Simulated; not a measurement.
# Vibrations at H_i in Ga2O3 (R-3c)

Aim: the vibrational modes that H_i brings to Ga2O3 (R-3c) at charge +1. Model: a cell of 80 host atoms with 1 H put in, relaxed beforehand.

Main program and level: unnamed code; plane-wave PAW DFT, PBE; finite-displacement force constants among the atoms nearest to a defect, the others at rest; PAW set soft_1.

## 1. Set-up

The cell holds 81 atoms: 32 Ga, 48 O and 1 H. Cell: a = 10.798 Å, b = 10.798 Å, c = 10.798 Å, α = 55.9°, β = 55.9°, γ = 55.9°. It derives from Ga2O3 (space group R-3c). Nearest the centre at fractional (0.727, 0.198, 0.497): O48 at 1.08 Å, H81 at 1.45 Å, Ga54 at 1.67 Å, Ga42 at 1.88 Å, O80 at 1.91 Å, O55 at 1.98 Å, Ga53 at 2.44 Å, O49 at 2.44 Å. The cell carries charge +1.

The cell's shortest repeat is 10.1 Å.

## 2. Vibrational modes, charge +1

Forces under small displacements give the force constants. A mode that lives on the defect needs only the atoms around it, at up to six displacements each.

The 6 atoms nearest to the defect's light atom are displaced in turn, the others stay at rest.

phon.qp1/input.yaml reads:

```yaml
crystal:
  lattice:
    - [5.05795089, 2.92020934, 9.08261601]
    - [-5.05795089, 2.92020934, 9.08261601]
    - [0.0, -5.84041858, 9.08261604]
  atoms:
    - { symbol: Ga, position: [0.41785988694, 0.43584449147, 0.4245515601] }
    - { symbol: Ga, position: [0.32224268846, 0.32088358281, 0.3211319386] }
[... 1 atom line left out ...]
    - { symbol: Ga, position: [0.18305081836, 0.17524636902, 0.17648326198] }
[... 1 atom line left out ...]
    - { symbol: O, position: [0.22512209134, 0.0262672552, 0.37567619711] }
    - { symbol: O, position: [0.03498842017, 0.37380957482, 0.22255631497] }
[... 4 atom lines left out ...]
    - { symbol: Ga, position: [0.32449452525, 0.32103344576, 0.81956310034] }
    - { symbol: Ga, position: [0.07420909947, 0.07091884765, 0.57278077814] }
[... 1 atom line left out ...]
    - { symbol: O, position: [0.37599441306, 0.22251348402, 0.52916418967] }
[... 3 atom lines left out ...]
    - { symbol: O, position: [0.47652712467, 0.1222497718, 0.77413572771] }
    - { symbol: O, position: [0.27817912898, 0.47308610548, 0.62397816296] }
[... 7 atom lines left out ...]
    - { symbol: O, position: [0.12447141927, 0.77753406832, 0.47436807024] }
    - { symbol: O, position: [0.47307292428, 0.62592210478, 0.27687770347] }
[... 7 atom lines left out ...]
    - { symbol: O, position: [0.0277065915, 0.87468807874, 0.72354625638] }
[... 3 atom lines left out ...]
    - { symbol: Ga, position: [0.93143680032, 0.42956361992, 0.43125033262] }
    - { symbol: Ga, position: [0.83872464274, 0.33202911639, 0.31347500587] }
[... 1 atom line left out ...]
    - { symbol: Ga, position: [0.67637844081, 0.17741756543, 0.17653639306] }
    - { symbol: O, position: [0.87401115077, 0.2230122804, 0.02890409431] }
    - { symbol: O, position: [0.71640399498, 0.04131942943, 0.38049765999] }
    - { symbol: O, position: [0.52537898792, 0.37579583968, 0.22246400529] }
    - { symbol: O, position: [0.63348931882, 0.28806443097, 0.44731501441] }
    - { symbol: O, position: [0.97352655084, 0.12801593814, 0.27733621162] }
    - { symbol: O, position: [0.78041848505, 0.47494502076, 0.12339783093] }
[... 2 atom lines left out ...]
    - { symbol: Ga, position: [0.5600027063, 0.05676662594, 0.58973466568] }
    - { symbol: Ga, position: [0.6855247554, 0.16956735672, 0.6837505488] }
    - { symbol: O, position: [0.87603334489, 0.2235723153, 0.52693981641] }
    - { symbol: O, position: [0.72557993634, 0.02291203274, 0.87939094609] }
    - { symbol: O, position: [0.53170574657, 0.36970993478, 0.7160359315] }
[... 3 atom lines left out ...]
    - { symbol: Ga, position: [0.927730165, 0.93101499505, 0.42926593509] }
[... 2 atom lines left out ...]
    - { symbol: Ga, position: [0.67854547148, 0.67936016375, 0.17719313768] }
[... 1 atom line left out ...]
    - { symbol: O, position: [0.72767141082, 0.52882981887, 0.37332249361] }
[... 5 atom lines left out ...]
    - { symbol: Ga, position: [0.82410454425, 0.8195378947, 0.82397894023] }
    - { symbol: Ga, position: [0.57326656128, 0.56929437382, 0.57249526623] }
[... 1 atom line left out ...]
    - { symbol: O, position: [0.87208090173, 0.72679609943, 0.52779396383] }
[... 1 atom line left out ...]
    - { symbol: O, position: [0.52527730764, 0.86425390714, 0.73201646473] }
[... 2 atom lines left out ...]
    - { symbol: O, position: [0.77364162787, 0.97602912347, 0.62721851752] }
    - { symbol: H, position: [0.67341043447, 0.22169901762, 0.38620964694] }
  host:
    repeats: [2, 2, 2]
    atoms:
      - { symbol: Ga, position: [0.85584135, 0.85584135, 0.85584135] }
      - { symbol: Ga, position: [0.64415865, 0.64415865, 0.64415865] }
      # ... 8 more atoms of the perfect host
total_charge: 1
basis:
  ecutwfc: 420
  xc_grid: 2
hamiltonian:
  xc: pbe
  pseudopotentials: { kind: paw, paw: { folder: soft_1 } }
kpoints:
  mp_grid: { grid: [1, 1, 1] }
scf:
  occupations: { method: fermi_dirac, width: 0.01 }
  max_iter: 100
output: {}
checkpoint:
  read: "../qp1.relax_smeared.run"
  write: "../phon.qp1.run"
  compress: false
  write_wavefunctions: false
  write_every: 100000
phonons:
  supercell: [1, 1, 1]
  displaced_sites: [41, 45, 46, 47, 52, 80]
```

Run with:

```console
dft run input.yaml --threads 4 --pin off --max-ram 7536MiB --backend cpu --events-out ev --progress --plain --runs-dir out
```

Numbers of over 12 decimals in the logs are rounded to 6 here.

The log of the run:

```text
[... repeated set-up lines and file paths are left out, and long positions are rounded to six places ...]
Engine: dft, aarch64-unknown-linux-gnu
Pseudopotentials: kind: paw
Pseudopotential: Ga, paw, valence charge 13, recommended cutoff 420 eV (normal), soft_1/Ga.paw
Pseudopotential: O, paw, valence charge 6, recommended cutoff 420 eV (normal), soft_1/O.paw
Pseudopotential: H, paw, valence charge 1, recommended cutoff 420 eV (normal), soft_1/H.paw
Functional definition: PBE
  parameter kappa = 0.804
  parameter beta = 0.066725
  exchange = pbe_x(kappa = kappa, mu = beta*pi^2/3)
  correlation = pbe_c(beta = beta)
Crystal: 81 atoms, lattice volume = 804.916 Å³
Basis set: ecut = 420 eV, 15679 PW (Γ), exchange–correlation on 150×150×150 points (8 copies of the dense FFT grid, shifted against one another)
Bands: 433, of which v1, the nominal top of the filled ones, is band 352 counted from 1 (351 counted from 0)
Symmetry: 1 space group operations
k-points: 1
Non-local potential: Ga, projectors of the file, l = 0: 2, l = 1: 2, l = 2: 3, l = 3: 1
Non-local potential: O, projectors of the file, l = 0: 2, l = 1: 2, l = 2: 1
Non-local potential: H, projectors of the file, l = 0: 2, l = 1: 1
PAW form: soft (Blöchl's): semilocal exchange-correlation on the pseudo side does not see the compensation charge
PAW one-centre angular grid: Ga, 590 points (default); XC on 64 Gauss nodes
PAW one-centre angular grid: O, 110 points (default); XC on 64 Gauss nodes
PAW one-centre angular grid: H, 110 points (default); XC on 64 Gauss nodes
Initial density: read from a saved state, or passed on in memory by an earlier SCF of this step, an earlier step, the calling program or the single point that the run made first
Initial wavefunctions: those read from a saved state, or passed on in memory by an earlier step or the calling program
Functional: x = pbe(κ = 0.804, μ = 0.219515), c = pbe(β = 0.066725)
iter 1 solved again at ethr=5.95e-12 eV; its pass at ethr=3.10e-3 eV (dr2=4.19e-8 eV) is discarded
SCF iter   1: F=—  HF=-148344.101557 eV  |F-HF|=—  |Δ(HF+E_count)|=         —  Δρ=2.63e-6  dr2=4.18e-8  ethr=5.95e-12  ⟨swp⟩=1.0  Hψ=1201  notcnv=0
preconditioner: auto → Resta (q_TF=auto, 2.668 Å⁻¹)  ε∞=4.8  [insulator: Δε(μ)=2.495 eV  Ē_g=17.819 eV  σ=0.010 eV  W_gap=1.00  n_scr=276 (ndim 8)  ℏωp=34.7 eV  f_vac=0.018  D(μ)=0.00/eV (n_scr^D=0)  ε∞_Penn≈4.8]
SCF iter   2: F=—  HF=-148344.101557 eV  |F-HF|=—  |Δ(HF+E_count)|=   6.93e-9  Δρ=7.61e-7  dr2=6.21e-9  ethr=5.93e-12  ⟨swp⟩=2.0  Hψ=785  notcnv=0
SCF iter   3: F=—  HF=-148344.101557 eV  |F-HF|=—  |Δ(HF+E_count)|=  1.75e-10  Δρ=4.64e-7  dr2=2.60e-9  ethr=1.00e-12  ⟨swp⟩=2.0  Hψ=434  notcnv=0
SCF iter   4: F=—  HF=-148344.101557 eV  |F-HF|=—  |Δ(HF+E_count)|=  3.49e-10  Δρ=2.38e-7  dr2=3.40e-10  ethr=1.00e-12  ⟨swp⟩=2.0  Hψ=715  notcnv=0
SCF iter   5: F=-148344.101557 eV  HF=-148344.101557 eV  |F-HF|=0.00e0  |Δ(HF+E_count)|=  5.82e-11  Δρ=4.98e-8  dr2=1.64e-11  ethr=1.00e-12  ⟨swp⟩=3.0  Hψ=1574  notcnv=0
SCF 1 converged in 5 iterations: F = -148344.101557 eV  dr2 = 1.64e-11
[...]
SCF 2 converged in 9 iterations: F = -148344.101513 eV  dr2 = 9.74e-13
[...]
SCF 3 converged in 4 iterations: F = -148344.101513 eV  dr2 = 2.50e-12
[...]
SCF 4 converged in 9 iterations: F = -148344.101514 eV  dr2 = 1.12e-12
[...]
SCF 5 converged in 4 iterations: F = -148344.101515 eV  dr2 = 2.12e-12
[...]
SCF 6 converged in 9 iterations: F = -148344.101520 eV  dr2 = 1.04e-12
[...]
SCF 7 converged in 4 iterations: F = -148344.101524 eV  dr2 = 2.11e-12
[...]
SCF 8 converged in 9 iterations: F = -148344.101508 eV  dr2 = 4.95e-12
[...]
SCF 9 converged in 5 iterations: F = -148344.101507 eV  dr2 = 3.29e-12
[...]
SCF 10 converged in 9 iterations: F = -148344.101484 eV  dr2 = 5.39e-12
[...]
SCF 11 converged in 5 iterations: F = -148344.101485 eV  dr2 = 3.06e-12
[...]
SCF 12 converged in 10 iterations: F = -148344.101521 eV  dr2 = 1.94e-12
[...]
SCF 13 converged in 5 iterations: F = -148344.101522 eV  dr2 = 4.44e-12
[...]
SCF 14 converged in 9 iterations: F = -148344.101490 eV  dr2 = 3.15e-12
[...]
SCF 33 converged in 5 iterations: F = -148344.101507 eV  dr2 = 2.73e-12
[...]
SCF 34 converged in 10 iterations: F = -148344.101504 eV  dr2 = 5.96e-13
[...]
SCF 35 converged in 5 iterations: F = -148344.101512 eV  dr2 = 3.14e-12
[...]
SCF 36 converged in 10 iterations: F = -148344.101500 eV  dr2 = 1.63e-12
[...]
SCF 37 converged in 5 iterations: F = -148344.101505 eV  dr2 = 2.96e-12
SCF converged after 5 iterations
Free energy (F): -148344.101557 eV
Harris-Foulkes:  -148344.101557 eV  (|F-HF|=0.00e0)
Internal energy: -148344.101557 eV  (E = F + TS)
E sigma→0 (E₀):  -148344.101557 eV
Fermi energy:    9.730658 eV
--- Per-component energies (eV) ---
  E_band       = -326.983160
  E_kinetic    = 11690.433692
  E_local      = -52387.416161  (includes V_loc(G=0)·N_el)
  E_nonlocal   = -249.239566
  E_hartree    = 31217.697380
  E_xc         = -5407.390037
  E_vxc        = -6119.717890  (∫ρ·V_xc dr)
  E_paw        = -71881.058178  (= ΣΔE_a)
  E_vpaw       = -15696.467121  (= ΣTr[D̂ρ^β])
  E_aug_tail   = 0.029172  (compensation charges beyond the density's cutoff)
  E_ewald      = -61327.157860
  E_smearing   = -0.000000  (= −TS)
  E_closure    = 0.000000  (closes the sum)
  E_deformation_potential = 17.927546  (in the stress; not in F)
  Σ components = -148344.101557   (vs F -148344.101557, Δ=0.00e0)
--- Forces (eV/Å), atoms counted from 1 ---
  atom   1  Ga     0.00058550     0.00021035     0.00087822
  atom   2  Ga     0.00005593     0.00007877     0.00026319
  [... 39 atoms left out ...]
  atom  42  Ga    -0.00100652    -0.00167930    -0.00095421
  [... 3 atoms left out ...]
  atom  46  O      0.00083502     0.00038874    -0.00071491
  [... 1 atom left out ...]
  atom  48  O      0.00135850    -0.00015958    -0.00080271
  atom  49  O      0.00041310     0.00053716     0.00028563
  [... 3 atoms left out ...]
  atom  53  Ga     0.00010047    -0.00016919    -0.00032812
  atom  54  Ga    -0.00038550     0.00133376    -0.00110290
  atom  55  O      0.00064114     0.00005479     0.00042927
  [... 5 atoms left out ...]
  atom  61  Ga    -0.00015043    -0.00034374    -0.00053599
  [... 18 atoms left out ...]
  atom  80  O      0.00025344    -0.00062619     0.00089854
  atom  81  H     -0.00062878     0.00043755     0.00197569
  max |Σ_I F_I| component: 5.85e-6 eV/Å
--- Band table (eV) ---
  k-point 0: bands = ["-10.7437", "-9.9907", "-9.3419", "-9.2836", [... 425 left out ...] "20.2150", "20.2391", "20.2751", "20.3518"]
--- Phonons: 36 displaced members + reference (amplitude 0.0025 Å, Σ member SCF iterations 240) ---
  symmetry images taken by strict's conditions (phonons.symmetry_images: auto; settled by no image being taken that strict refuses)
  force constants formed among 6 of 81 sites (Ga 41, O 45, O 46, O 47, Ga 52, H 80); the other 75 at rest. The modes move the named sites alone.
  the frequencies, the zero-point energy and the sums are of the block with the acoustic sum rule laid on its rows. Row sums over every site: 5.7e-4 eV/Å² at the most
  transpose residual: 4.1e-4 eV/Å²
  largest component of a force at the reference: 2.0e-3 eV/Å on a named site, 1.4e-3 eV/Å on a site at rest
  frequencies among the named sites at Γ of the cell (cm⁻¹): 199.44 214.60 232.02 243.61 253.00 269.20 292.20 317.51 386.69 401.36 437.90 454.07 478.68 537.45 562.68 887.50 1228.42 3129.59
  unstable modes among the named sites: 0
  frequencies as built, with no sum rule (cm⁻¹): 199.44 214.60 232.02 243.61 252.99 269.20 292.20 317.50 386.69 401.36 437.91 454.07 478.68 537.45 562.68 887.51 1228.44 3129.59
  zero-point energy: 0.652523 eV/cell   skipped modes (ω ≤ 0): 0
  not written: the harmonic force-constant file, the file of eigenvectors (these modes' are written with the force constants), the density of states and the dispersion, which are of every site
```

Wall time 5 min (4 threads of Arm Neoverse V2, shared host); peak memory 1.5 GiB; 19 min of CPU time.

Frequencies (cm⁻¹): 199, 215, 232, 244, 253, 269, 292, 318, 387, 401, 438, 454, 479, 537, 563, 888, 1228, 3130.

The highest modes, neighbours within 0.3 cm⁻¹ together, with the atoms that hold the largest share of the mass-weighted motion:

```tsv
mode (cm⁻¹)	modes	mostly on	share
3130	1	H81	0.94
1228	1	H81	0.98
888	1	H81	0.89
563	1	2 O atoms	0.97
537	1	3 O atoms	0.97
479	1	3 O atoms	0.94
454	1	3 O atoms	0.96
438	1	3 O atoms	0.96
401	1	3 O atoms	0.96
387	1	O48	0.73
318	1	3 O atoms	0.93
292	1	Ga53	0.45
```

Displacements in the mode at 3130 cm⁻¹, the longest set to 1:

```tsv
atom	x	y	z
H81	0.52	0.31	-0.80
O48	-0.03	-0.02	0.05
```

The same force constants with one atom's mass changed (harmonic; one of equivalent atoms and modes; a selection: the three modes with most weight on each atom were tried, and rows pass where the shift fits the atom's share). 0.113 u is the muon, whose zero-point motion makes the harmonic value poor.

```tsv
atom	mass (u)	new mass (u)	mode (cm⁻¹)	with the new mass (cm⁻¹)	old over new
H81	1.008	0.113	3130	9079	0.345
H81	1.008	0.113	1228	3635	0.338
H81	1.008	2.014	3130	2281	1.372
H81	1.008	2.014	1228	878	1.399
H81	1.008	2.014	888	670	1.324
H81	1.008	3.016	3130	1917	1.632
H81	1.008	3.016	1228	727	1.689
H81	1.008	3.016	888	594	1.494
O46	15.999	17.999	563	554	1.015
O48	15.999	17.999	401	392	1.023
O48	15.999	17.999	387	371	1.043
O48	15.999	17.999	318	311	1.022
```

## 3. Summary of results

| Quantity | Value |
| --- | --- |
| atoms displaced | 6 |
| highest modes | 3130, 1228, 888, 563 cm⁻¹ |
| highest mode lies on | H81, share 0.94 |

**Reading.** The highest mode among the displaced atoms lies at 3130 cm⁻¹, with a share of 0.94 on H81. More than 3 % above the host's highest zone-centre mode (653 cm⁻¹, from a linear-response run of the host's unit cell, which may be at another functional or a lower cutoff, so it is good to some per cent) lie 3130 cm⁻¹ (H81), 1228 cm⁻¹ (H81), 888 cm⁻¹ (H81). A mode above the host's spectrum can't spread into the crystal, and holding atoms can only lower the highest mode, so that one is local unless the host has higher modes off the zone centre. In the relaxed cell the nearest neighbours of H81 are O48 at 1.00 Å, O46 at 1.76 Å and Ga53 at 2.13 Å. Deuterium moves the 3130 cm⁻¹ mode to 2281 cm⁻¹, a ratio of 1.372 against √2 = 1.414 for a hydrogen on a fixed wall. These values are harmonic: anharmonicity lowers a free stretch of hydrogen by some per cent, and for hydrogen in a short hydrogen bond or a bridge it is much larger. Limits: harmonic modes at zero temperature, the far atoms held, one cell of 81 atoms sampled at the zone centre, and PBE's own bond lengths, which move frequencies by a few per cent.

[Logs are printed without paths, hosts, clocks, repeated set-up lines and the standing remarks that a program may print on its own settings, such as how far it seeks lower states.]

[Hosts, paths, dates, database ids (printed as entryN), source tags and the programs' standing remarks are cut or masked in the printed files.]

[For some hosts the program warned that the k-mesh of the response run may be too coarse for force constants and the static dielectric constant; such warnings are not shown here.]
